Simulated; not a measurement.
# Collinear magnetic orders of GaCo

Aim: find out whether GaCo carries moments, and which collinear order costs least.

Program: an electronic-structure code. Level of theory: LDA; plane-wave spin-polarised DFT, collinear, default PAW files, self-consistent single point. Results are calculated unless marked as measured.

### Step 1. The starting structure

It takes space group Pm-3m (No. 221, cubic). Conventional cell: a = 2.878 Å, b = 2.878 Å, c = 2.878 Å, α = 90.00°, β = 90.00°, γ = 90.00°. Nearest to Ga lie 8 Co at 2.49 Å. Nearest to Co lie 8 Ga at 2.49 Å. Farther neighbours are not listed.

### Step 2. Run 1 (ferro +)

The first start has every moment pointing the same way.

The input, input.yaml:

```yaml
crystal:
  lattice:
    - [2.878, 0.0, 0.0]
    - [0.0, 2.878, 0.0]
    - [0.0, 0.0, 2.878]
  atoms:
    - { symbol: Ga, position: [0.5, 0.5, 0.5] }
    - { symbol: Co, position: [0.0, 0.0, 0.0], spin: 2.0 }
magnetization:
  spin_polarized: true
kpoints:
  mp_grid: { grid: [16, 16, 16] }
hamiltonian:
  xc: lda
scf:
  occupations: { method: fermi_dirac, width: 0.05 }
  lower_state_search: "off"
checkpoint:
  write: ground.run
  compress: false
  write_wavefunctions: false
  write_every: 100000
```

Launch:

```bash
dft run input.yaml --threads 2 --pin off --max-ram 5120MiB --backend cpu --events-out ev --progress --plain --runs-dir out
```

Numbers of over 12 decimals in the logs are rounded to 6 here.

Log:

```text
Engine: dft, aarch64-unknown-linux-gnu
Pseudopotentials: kind: paw
Pseudopotential: Ga, paw, valence charge 13, recommended cutoff 420 eV (normal), Ga.paw
Pseudopotential: Co, paw, valence charge 17, recommended cutoff 420 eV (normal), Co.paw
Functional definition: SPW92
  exchange = slater_x
  correlation = pw_c
Crystal: 2 atoms, lattice volume = 23.838 Å³
Basis set: ecut = 420 eV, 461 PW (Γ)
Bands: 20, of which v1, the nominal top of the filled ones, is band 15 counted from 1 (14 counted from 0)
Symmetry: 48 space group operations
Space group: Pm-3m (ITA 221), of the structure as read, at distance tolerance 2.9e-5 Å
Magnetic group: BNS 221.92 (UNI 1594), of the structure as read, at distance tolerance 2.9e-5 Å
k-points: 165 of 4096
Non-local potential: Ga, projectors of the file, l = 0: 2, l = 1: 2, l = 2: 3, l = 3: 1
Non-local potential: Co, projectors of the file, l = 0: 3, l = 1: 2, l = 2: 3, l = 3: 1
PAW form: soft (Blöchl's): semilocal exchange-correlation on the pseudo side does not see the compensation charge
PAW frozen core: Ga, regenerated for the run's functional, and the local potential with it (the file was generated under x = pbe(κ = 0.804, μ = 0.219515), c = pbe(β = 0.066725))
PAW frozen core: Co, regenerated for the run's functional, and the local potential with it (the file was generated under x = pbe(κ = 0.804, μ = 0.219515), c = pbe(β = 0.066725))
PAW one-centre angular grid: Ga, 590 points (default); XC on 64 Gauss nodes
PAW one-centre angular grid: Co, 590 points (default); XC on 64 Gauss nodes
Initial density: superposition of atomic densities (chi_scale 0.1, normalization cell)
Starting moments: Σ|m| = 2 μB on 1 of 2 sites
Initial wavefunctions: pseudopotential atomic-orbital guess
Functional: x = slater, c = lda
SCF iter   1: F=—  HF=-8770.723746 eV  |F-HF|=—  |Δ(HF+E_count)|=         —  Δρ=1.51e-1 (↑4.92e-2 ↓1.51e-1)  dr2=3.69e0  dr2_m=1.96e0  M=0.698 μB ∫|m|=0.907 μB  β_m=0.30  ethr=3.10e-3  ⟨swp⟩=5.4  Hψ=27574  notcnv=0
preconditioner: auto → none  [metal: Δε(μ)=0.007 eV  Ē_g=14.352 eV  σ=0.050 eV  W_gap=0.04  n_scr=6 (ndim 8)  ℏωp=35.7 eV  f_vac=0.000  D(μ)=1.42/eV (n_scr^D=18)  sad-step TF]
SCF iter   2: F=—  HF=-8770.402743 eV  |F-HF|=—  |Δ(HF+E_count)|=   3.21e-1  Δρ=8.06e-2 (↑8.06e-2 ↓5.78e-2)  dr2=4.21e-1  dr2_m=9.36e-1  M=0.719 μB ∫|m|=0.934 μB  β_m=0.30  ethr=3.10e-3  ⟨swp⟩=2.6  Hψ=13150  notcnv=0  defer=158
SCF iter   3: F=—  HF=-8770.315684 eV  |F-HF|=—  |Δ(HF+E_count)|=   8.71e-2  Δρ=5.92e-2 (↑5.92e-2 ↓5.71e-2)  dr2=1.52e-1  dr2_m=6.99e-1  M=0.618 μB ∫|m|=0.832 μB  β_m=0.30  ethr=1.40e-3  ⟨swp⟩=2.6  Hψ=11625  notcnv=0  defer=146
SCF iter   4: F=—  HF=-8770.298559 eV  |F-HF|=—  |Δ(HF+E_count)|=   1.71e-2  Δρ=5.00e-2 (↑5.00e-2 ↓4.30e-2)  dr2=8.62e-3  dr2_m=4.68e-1  M=0.560 μB ∫|m|=0.767 μB  β_m=0.30  ethr=5.07e-4  ⟨swp⟩=3.1  Hψ=12411  notcnv=0  defer=146
SCF iter   5: F=—  HF=-8770.334450 eV  |F-HF|=—  |Δ(HF+E_count)|=   3.59e-2  Δρ=4.27e-2 (↑4.27e-2 ↓3.94e-2)  dr2=2.44e-3  dr2_m=3.68e-1  M=0.485 μB ∫|m|=0.684 μB  β_m=0.30  ethr=2.87e-5  ⟨swp⟩=2.0  Hψ=13149  notcnv=0  defer=141
SCF iter   6: F=—  HF=-8770.360439 eV  |F-HF|=—  |Δ(HF+E_count)|=   2.60e-2  Δρ=3.69e-2 (↑3.69e-2 ↓3.50e-2)  dr2=1.20e-3  dr2_m=2.82e-1  M=0.425 μB ∫|m|=0.613 μB  β_m=0.30  ethr=8.14e-6  ⟨swp⟩=2.0  Hψ=12943  notcnv=0  defer=139
SCF iter   7: F=—  HF=-8770.377558 eV  |F-HF|=—  |Δ(HF+E_count)|=   1.71e-2  Δρ=3.13e-2 (↑3.10e-2 ↓3.13e-2)  dr2=4.40e-5  dr2_m=2.11e-1  M=0.378 μB ∫|m|=0.553 μB  β_m=0.30  ethr=4.01e-6  ⟨swp⟩=2.4  Hψ=10129  notcnv=0  defer=136
SCF iter   8: F=—  HF=-8770.390251 eV  |F-HF|=—  |Δ(HF+E_count)|=   1.27e-2  Δρ=2.66e-2 (↑2.62e-2 ↓2.66e-2)  dr2=3.05e-5  dr2_m=1.53e-1  M=0.345 μB ∫|m|=0.505 μB  β_m=0.30  ethr=1.47e-7  ⟨swp⟩=2.3  Hψ=11964  notcnv=0  defer=129
SCF iter   9: F=—  HF=-8770.399286 eV  |F-HF|=—  |Δ(HF+E_count)|=   9.04e-3  Δρ=2.26e-2 (↑2.21e-2 ↓2.26e-2)  dr2=5.20e-5  dr2_m=1.09e-1  M=0.319 μB ∫|m|=0.464 μB  β_m=0.30  ethr=1.02e-7  ⟨swp⟩=2.5  Hψ=11869  notcnv=0  defer=129
Mixer restart at iter 9: flushing history
spin-set hold released at iteration 9 (site moments contracting): the magnetisation degrees of freedom join the quasi-Newton model from the next iteration; the mixer history was flushed
[...]
SCF iter  14: F=—  HF=-8770.429506 eV  |F-HF|=—  |Δ(HF+E_count)|=   9.44e-4  Δρ=8.37e-4 (↑4.65e-4 ↓8.37e-4)  dr2=2.21e-5  dr2_m=9.13e-5  M=0.029 μB ∫|m|=0.036 μB  β_m=0.92  ethr=1.02e-7  ⟨swp⟩=2.8  Hψ=12297  notcnv=0  defer=109
SCF iter  15: F=—  HF=-8770.429587 eV  |F-HF|=—  |Δ(HF+E_count)|=   8.03e-5  Δρ=2.43e-4 (↑2.43e-4 ↓1.84e-4)  dr2=2.94e-6  dr2_m=8.87e-6  M=0.009 μB ∫|m|=0.011 μB  β_m=0.79  ethr=7.37e-8  ⟨swp⟩=2.0  Hψ=11052  notcnv=0  defer=108
SCF iter  16: F=—  HF=-8770.429590 eV  |F-HF|=—  |Δ(HF+E_count)|=   3.79e-6  Δρ=1.26e-4 (↑1.26e-4 ↓1.12e-4)  dr2=4.75e-7  dr2_m=2.96e-6  M=0.005 μB ∫|m|=0.006 μB  β_m=0.75  ethr=9.79e-9  ⟨swp⟩=2.0  Hψ=10640  notcnv=0  defer=108
iter 17 did not close the SCF: its close was put off for a magnetic moment that had not settled (scf_convergence_deferred on its scf_iter line)
SCF iter  17: F=-8770.429593 eV  HF=-8770.429593 eV  |F-HF|=1.98e-8  |Δ(HF+E_count)|=   2.70e-6  Δρ=1.56e-5 (↑1.56e-5 ↓6.15e-6)  dr2=2.97e-8  dr2_m=1.87e-8  M=-0.000 μB ∫|m|=0.000 μB  β_m=0.84  ethr=3.33e-10  ⟨swp⟩=1.4  Hψ=20009  notcnv=0
iter 18 did not close the SCF: its close was put off for a magnetic moment that had not settled (scf_convergence_deferred on its scf_iter line)
SCF iter  18: F=-8770.429593 eV  HF=-8770.429593 eV  |F-HF|=1.14e-9  |Δ(HF+E_count)|=   5.31e-9  Δρ=9.39e-6 (↑6.73e-6 ↓9.39e-6)  dr2=8.32e-10  dr2_m=1.41e-8  M=-0.000 μB ∫|m|=0.000 μB  β_m=0.87  ethr=9.90e-11  ⟨swp⟩=1.0  Hψ=17283  notcnv=0
iter 19 did not close the SCF: its close was put off for a magnetic moment that had not settled (scf_convergence_deferred on its scf_iter line)
SCF iter  19: F=-8770.429593 eV  HF=-8770.429593 eV  |F-HF|=5.46e-12  |Δ(HF+E_count)|=   1.27e-8  Δρ=7.35e-7 (↑7.17e-7 ↓7.35e-7)  dr2=1.26e-11  dr2_m=1.11e-10  M=-0.000 μB ∫|m|=0.000 μB  β_m=0.84  ethr=2.77e-12  ⟨swp⟩=1.0  Hψ=20051  notcnv=0
SCF iter  20: F=-8770.429593 eV  HF=-8770.429593 eV  |F-HF|=0.00e0  |Δ(HF+E_count)|=  5.64e-11  Δρ=7.03e-8 (↑6.70e-8 ↓7.03e-8)  dr2=1.19e-12  dr2_m=2.49e-13  M=0.000 μB ∫|m|=0.000 μB  ethr=1.00e-12  ⟨swp⟩=1.1  Hψ=16082  notcnv=0
WARN: the starting moments were not kept: the SCF closed with an absolute magnetisation of 1.3e-6 μB, where they sum to 2 μB in size (1 site). That is at most 0.1 of that sum. Measured as dr2_m measures the in/out step, that magnetisation stands 3.6e-12 eV from none, at or under the dr2_threshold of 1.0e-7 eV: it is no larger than a step whose dr2_m would equal this threshold. The system may hold no moment; this SCF  [...]
SCF 1 converged in 20 iterations: F = -8770.429593 eV  dr2 = 1.19e-12
  greatest PAW one-centre occupation: 1.002 electrons in one spin orbital (limit 2), on the Co atom at site 1 (counted from 0), in its partial waves of l = 1
SCF converged after 20 iterations
Magnetization: 0.0000 μB (15.0000 up, 15.0000 down)
Absolute magnetization: 0.0000 μB (∫|ρ↑−ρ↓|, with the PAW one-centre terms)
Spin contamination: 0.0000 ħ² per cell (⟨S²⟩ above its minimum at these occupations)
Per-site moments (μB) at R_I (Å): [(-6.375604080312549e-10, 1.028124), (1.225470641930777e-6, 1.028124)]
Free energy (F): -8770.429593 eV
Harris-Foulkes:  -8770.429593 eV  (|F-HF|=0.00e0)
Internal energy: -8770.418301 eV  (E = F + TS)
E sigma→0 (E₀):  -8770.423947 eV
Entropy (-TS):   -0.011292 eV (-5.646 meV/atom)
Fermi energy:    16.493261 eV
--- Per-component energies (eV) ---
  E_band       = -225.371170
  E_kinetic    = 573.904063
  E_local      = -4491.498456  (includes V_loc(G=0)·N_el)
  E_nonlocal   = 891.781424
  E_hartree    = 1987.800806
  E_xc         = -227.335396
  E_vxc        = -264.463151  (∫ρ·V_xc dr)
  E_paw        = -3369.600971  (= ΣΔE_a)
  E_vpaw       = -910.696625  (= ΣTr[D̂ρ^β])
  E_aug_tail   = -0.000094  (compensation charges beyond the density's cutoff)
  E_ewald      = -4137.616408
  E_core_change = 2.146731  (= ΣΔE_core)
  E_smearing   = -0.011292  (= −TS)
  E_closure    = -0.000000  (closes the sum)
  Σ components = -8770.429593   (vs F -8770.429593, Δ=0.00e0)
```

Wall time 7.1 s (2 threads of Arm Neoverse V2, shared host); peak memory 0.38 GiB.

In the SCF lines HF is the Harris–Foulkes energy and dr2 the Hartree energy of the density residual, in eV; the loop may stop once dr2 is under the threshold and the program's other checks hold. Hψ counts applications of the Hamiltonian.

The site moment vanishes on all atoms.

The run ends non-magnetic by the rule used here (no moment over 0.15 μB; the largest is 0.000).

### Step 3. Order 2, typed as antiferro q=(0,1/2,1/2) +−

Wavevectors q are in fractions of the reciprocal vectors of the first cell as typed.

Now an order with opposed moments, at the same cutoff and smearing.

The cell is doubled to 4 atoms to hold this order.

input.yaml, the sections that differ from step 2:

```yaml
crystal:
  lattice:
    - [2.878, 0.0, 0.0]
    - [0.0, 5.756, 0.0]
    - [0.0, 2.878, 2.878]
  atoms:
    - { symbol: Ga, position: [0.5, 0.0, 0.5] }
    - { symbol: Ga, position: [0.5, 0.5, 0.5] }
    - { symbol: Co, position: [0.0, 0.0, 0.0], spin: 2.0 }
    - { symbol: Co, position: [0.0, 0.5, 0.0], spin: -2.0 }
kpoints:
  mp_grid: { grid: [16, 8, 16] }
# magnetization, hamiltonian, scf, checkpoint: as in step 2
```

Log:

```text
[...]
Crystal: 4 atoms, lattice volume = 47.676 Å³
Basis set: ecut = 420 eV, 929 PW (Γ)
Bands: 39, of which v1, the nominal top of the filled ones, is band 30 counted from 1 (29 counted from 0)
Symmetry: 16 space group operations
[...]
k-points: 225 of 2048
[...]
Starting moments: Σ|m| = 4 μB on 2 of 4 sites
Starting magnetic order: antiferromagnet; a translation exchanges its spin sublattices: spin-degenerate at every k-point
[...]
SCF iter   1: F=—  HF=-17541.564954 eV  |F-HF|=—  |Δ(HF+E_count)|=         —  Δρ=1.05e-1 (↑1.05e-1 ↓1.05e-1)  dr2=7.09e0  dr2_m=3.31e0  M=0.000 μB ∫|m|=1.884 μB  β_m=0.30  ethr=3.10e-3  ⟨swp⟩=5.3  Hψ=30320  notcnv=0  defer=74
[...]
spin=Collinear: Kerker preconditioning applied to the charge; magnetization (m = ρ↑ − ρ↓) channel mixes plain (no charge-response kernel on spin).
SCF iter   2: F=—  HF=-17540.901787 eV  |F-HF|=—  |Δ(HF+E_count)|=   6.63e-1  Δρ=6.59e-2 (↑6.59e-2 ↓6.59e-2)  dr2=8.29e-1  dr2_m=1.61e0  M=0.000 μB ∫|m|=1.922 μB  β_m=0.30  ethr=3.10e-3  ⟨swp⟩=3.2  Hψ=16413  notcnv=0  defer=542
[...]
SCF iter  20: F=-17540.859186 eV  HF=-17540.859186 eV  |F-HF|=5.86e-10  |Δ(HF+E_count)|=   1.16e-9  Δρ=7.38e-7 (↑7.38e-7 ↓7.38e-7)  dr2=5.95e-10  dr2_m=1.98e-11  M=0.000 μB ∫|m|=0.000 μB  ethr=2.50e-11  ⟨swp⟩=1.0  Hψ=19819  notcnv=0
[...]
SCF 1 converged in 20 iterations: F = -17540.859186 eV  dr2 = 5.95e-10
[...]
SCF converged after 20 iterations
Magnetization: 0.0000 μB (30.0000 up, 30.0000 down)
Absolute magnetization: 0.0000 μB (∫|ρ↑−ρ↓|, with the PAW one-centre terms)
[...]
Per-site moments (μB) at R_I (Å): [(7.008976254560511e-17, 1.028124), (-7.008976254560511e-17, 1.028124), (-1.0536660143361373e-7, 1.028124), (1.0536660143361373e-7, 1.028124)]
Free energy (F): -17540.859186 eV
[...]
Internal energy: -17540.836602 eV  (E = F + TS)
E sigma→0 (E₀):  -17540.847894 eV
Entropy (-TS):   -0.022584 eV (-5.646 meV/atom)
Fermi energy:    16.493251 eV
[...]
```

The job ended after 17 s (2 threads; peak memory 0.7 GiB; 34 s of CPU time).

The site moment vanishes on all atoms.

The run ends non-magnetic by the rule used here (no moment over 0.15 μB; the largest is 0.000).

### Step 4. What came out

```
lowest state found        : non-magnetic
starts that kept a moment : 0 of 2
```

**Reading.** None of the 2 starts keeps a moment, so these runs find no magnetism at this level; orders in larger cells may still exist. The runs' energies spread over under 0.001 meV an atom.

Caveats: Only free energies at a smearing of 0.05 eV are compared; with states at the Fermi level the differences shift at zero width. Only 1 distinct end states were reached, which is no proof of the ground state: further patterns and wavevectors are not in the ranking. The cell is a database entry; whether it is the phase that this substance takes at low temperature was not checked, so the results belong to this structure alone. The program's own search for lower states was off in the run that this rests on.

[Logs and program files are shortened in this print: banners, set-up blocks, solver, clock and traceback lines can be left out without a mark of their own.]

[Logs are printed without paths, hosts, clocks, repeated set-up lines and the standing remarks that a program may print on its own settings, such as how far it seeks lower states.]

[Hosts, paths, dates, database ids (printed as entryN), source tags and the programs' standing remarks are cut or masked in the printed files.]

[Where a cell is said to come from a database of computed structures, the database is the Materials Project.]
